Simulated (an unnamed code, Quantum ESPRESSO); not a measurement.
## MgTe (F-43m): what goes wrong in a phonon run

What do faulty inputs do to a phonon run on MgTe (F-43m)?

Program: Quantum ESPRESSO 7.5. Level of theory: DFT PBE, scalar-relativistic, plane waves, SSSP efficiency pseudopotentials. Results are calculated unless marked as measured.

This is a report of a sequence of runs, with most program output left out.

### Step 1. The starting structure

It takes space group F-43m (No. 216, cubic). The conventional cell has a = 6.505 Å, b = 6.505 Å, c = 6.505 Å, α = 90.00°, β = 90.00°, γ = 90.00°. Nearest to Mg lie 4 Te at 2.82 Å. Te has 4 Mg at 2.82 Å nearest. Farther neighbours and most contacts between anions are not listed.

### Step 2. Self-consistent run for the response

The response is built on this ground state, so it is converged far tighter than an energy would need. With a gap, occupations are fixed, which also allows the response to an electric field.

The input, scf.in:

```
&control
   calculation = 'scf'
   prefix = 'x'
   outdir = './tmp'
   pseudo_dir = './pseudo'
   tprnfor = .true.
   tstress = .true.
/
&system
   ibrav = 0
   nat = 2
   ntyp = 2
   ecutwfc = 60.0
   ecutrho = 480.0
   occupations = 'fixed'
   nbnd = 6
/
&electrons
   conv_thr = 1.0d-12
   mixing_beta = 0.7
   electron_maxstep = 100
/
ATOMIC_SPECIES
 Mg     24.3050  Mg.upf
 Te    127.6000  Te.upf
CELL_PARAMETERS angstrom
    -3.252391021    0.000000000    3.252391021
     0.000000000    3.252391021    3.252391021
    -3.252391021    3.252391021    0.000000000
ATOMIC_POSITIONS crystal
 Mg     0.000000000   0.000000000   0.000000000
 Te     0.750000000   0.750000000   0.750000000
K_POINTS automatic
 6 6 6 0 0 0
```

Launch:

```
$ OMP_NUM_THREADS=1 mpirun -n 4 pw.x -nk 4 -in scf.in > scf.out
```

The job ended after 6.8 s (4 MPI ranks of Arm Neoverse V1, shared host; 27 s of CPU time).

Read from the output:

```yaml
volume_per_atom: 34.40 Å³
pressure: 0 GPa
gap_on_the_k_mesh: 2.338 eV
```

The cell stands at 0 GPa, close enough for phonons.

### Step 3. Phonons on a q mesh

Linear response treats each wavevector in the unit cell, with no supercell; the 2×2×2 mesh fixes the range of the force constants to be had.

The input, ph.in:

```
phonons
&inputph
   prefix = 'x'
   outdir = './tmp'
   fildyn = 'x.dyn'
   tr2_ph = 1.0d-18
   epsil = .true.
   ldisp = .true.
   nq1 = 2
   nq2 = 2
   nq3 = 2
/
```

Launch:

```
$ OMP_NUM_THREADS=1 mpirun -n 4 ph.x -nk 4 -in ph.in > ph.out
```

Wall time 4 min (4 MPI ranks).

Read from the output:

* miss of the charge sum rule: 0.04151 e
* largest acoustic frequency at the zone centre before the sum rule: -0.91 cm⁻¹
* highest optical zone-centre mode (no LO-TO term): 231.5 cm⁻¹
* lowest optical zone-centre mode: 231.5 cm⁻¹
* mean high-frequency dielectric constant: 5.649
* largest Born charge in size (third of the trace): 1.971 e
* lowest mode on the q mesh (acoustic ones at the zone centre apart): 39.73 cm⁻¹

Frequencies (cm⁻¹) at each irreducible wavevector; negative means imaginary. Frequencies by wavevector:

```csv
q (fractions),star,mode 1,mode 2,mode 3,mode 4,mode 5,mode 6
0 0 0,1,-0.91,-0.91,-0.91,231.5,231.5,231.5
0 0 -0.5,4,39.73,39.73,115.2,226.2,226.2,260.3
0 -0.5 -0.5,3,55.34,55.34,117.2,216.9,216.9,275.2
```

Born charge (rows field, columns displacement), before the sum rule (e), principal values of the symmetric part by kind of site:

```csv
atom,atoms with these values,low,middle,high,mean
Mg1,1,1.93,1.93,1.93,1.93
Te2,1,-1.97,-1.97,-1.97,-1.97
```

In full for Te2:

```
-1.97  0.00  0.00
 0.00 -1.97  0.00
 0.00  0.00 -1.97
```

High-frequency dielectric tensor:

```
5.65 0.00 0.00
0.00 5.65 0.00
0.00 0.00 5.65
```

The acoustic modes at Γ come out as far as 0.9 cm⁻¹ from zero, where they should vanish, a small numerical error; the Born charges miss their sum rule by 0.042 e, which is fair.

### Step 4. Self-consistent run for the response: a cutoff typed in eV

A fault is put into the input on purpose.

scf.in: that of step 2 with these lines changed.

```diff
@@ -12,4 +12,4 @@
    ntyp = 2
-   ecutwfc = 60.0
-   ecutrho = 480.0
+   ecutwfc = 816
+   ecutrho = 6528.0
    occupations = 'fixed'
@@ -18,5 +18,5 @@
 &electrons
-   conv_thr = 1.0d-12
+   conv_thr = 1.0d-10
    mixing_beta = 0.7
-   electron_maxstep = 100
+   electron_maxstep = 60
 /
```

Launch:

```
$ OMP_NUM_THREADS=1 mpirun -n 4 pw.x -nk 4 -in scf.in > scf.out
```

Wall time 14 s (4 MPI ranks).

The run ended with an error.

The fault: a cutoff typed in eV.

pw.x reads Rydberg, so the basis is 13.6 times higher in energy and about 50 times larger than meant.

### Step 5. Response at one wavevector: a misspelt key

It starts from a fresh copy of the ground state of step 2.

The input, ph.in:

```
phonons
&inputph
   prefix = 'x'
   outdir = './tmp'
   fildyn = 'b.dyn'
   tr2_ph = 1.0d-18
   tr2ph = 1.0d-14
/
-0.707106781187 0.000000000000 0.000000000000
```

Launch:

```
$ OMP_NUM_THREADS=1 mpirun -n 4 ph.x -nk 4 -in ph.in > ph.out
```

Elapsed: 0.65 s, on 4 MPI ranks.

The program refused the input: “Error in routine read_namelists (1): bad line in namelist &inputph: " tr2ph = 1.0d-14" (error could be in the previous line)”.

The fault: a misspelt key.

The parser knows a fixed set of names; the spelling has to be mended.

### Step 6. What came out

- A cutoff typed in eV (pw.x): stopped with an error
- A misspelt key (ph.x): refused: Error in routine read_namelists (1): bad line in namelist &inputph: " tr2ph = 1.0d-14" (error could be in the previous line)

What this shows: An error message ends the chain for a misspelt key. With a cutoff typed in eV the run ends without a converged result.

[Host names and launcher messages were left out of these logs when they were recorded.]

[Logs are printed without paths, hosts, clocks, repeated set-up lines and the standing remarks that a program may print on its own settings, such as how far it seeks lower states.]

[Hosts, paths, dates, database ids (printed as entryN), source tags and the programs' standing remarks are cut or masked in the printed files.]
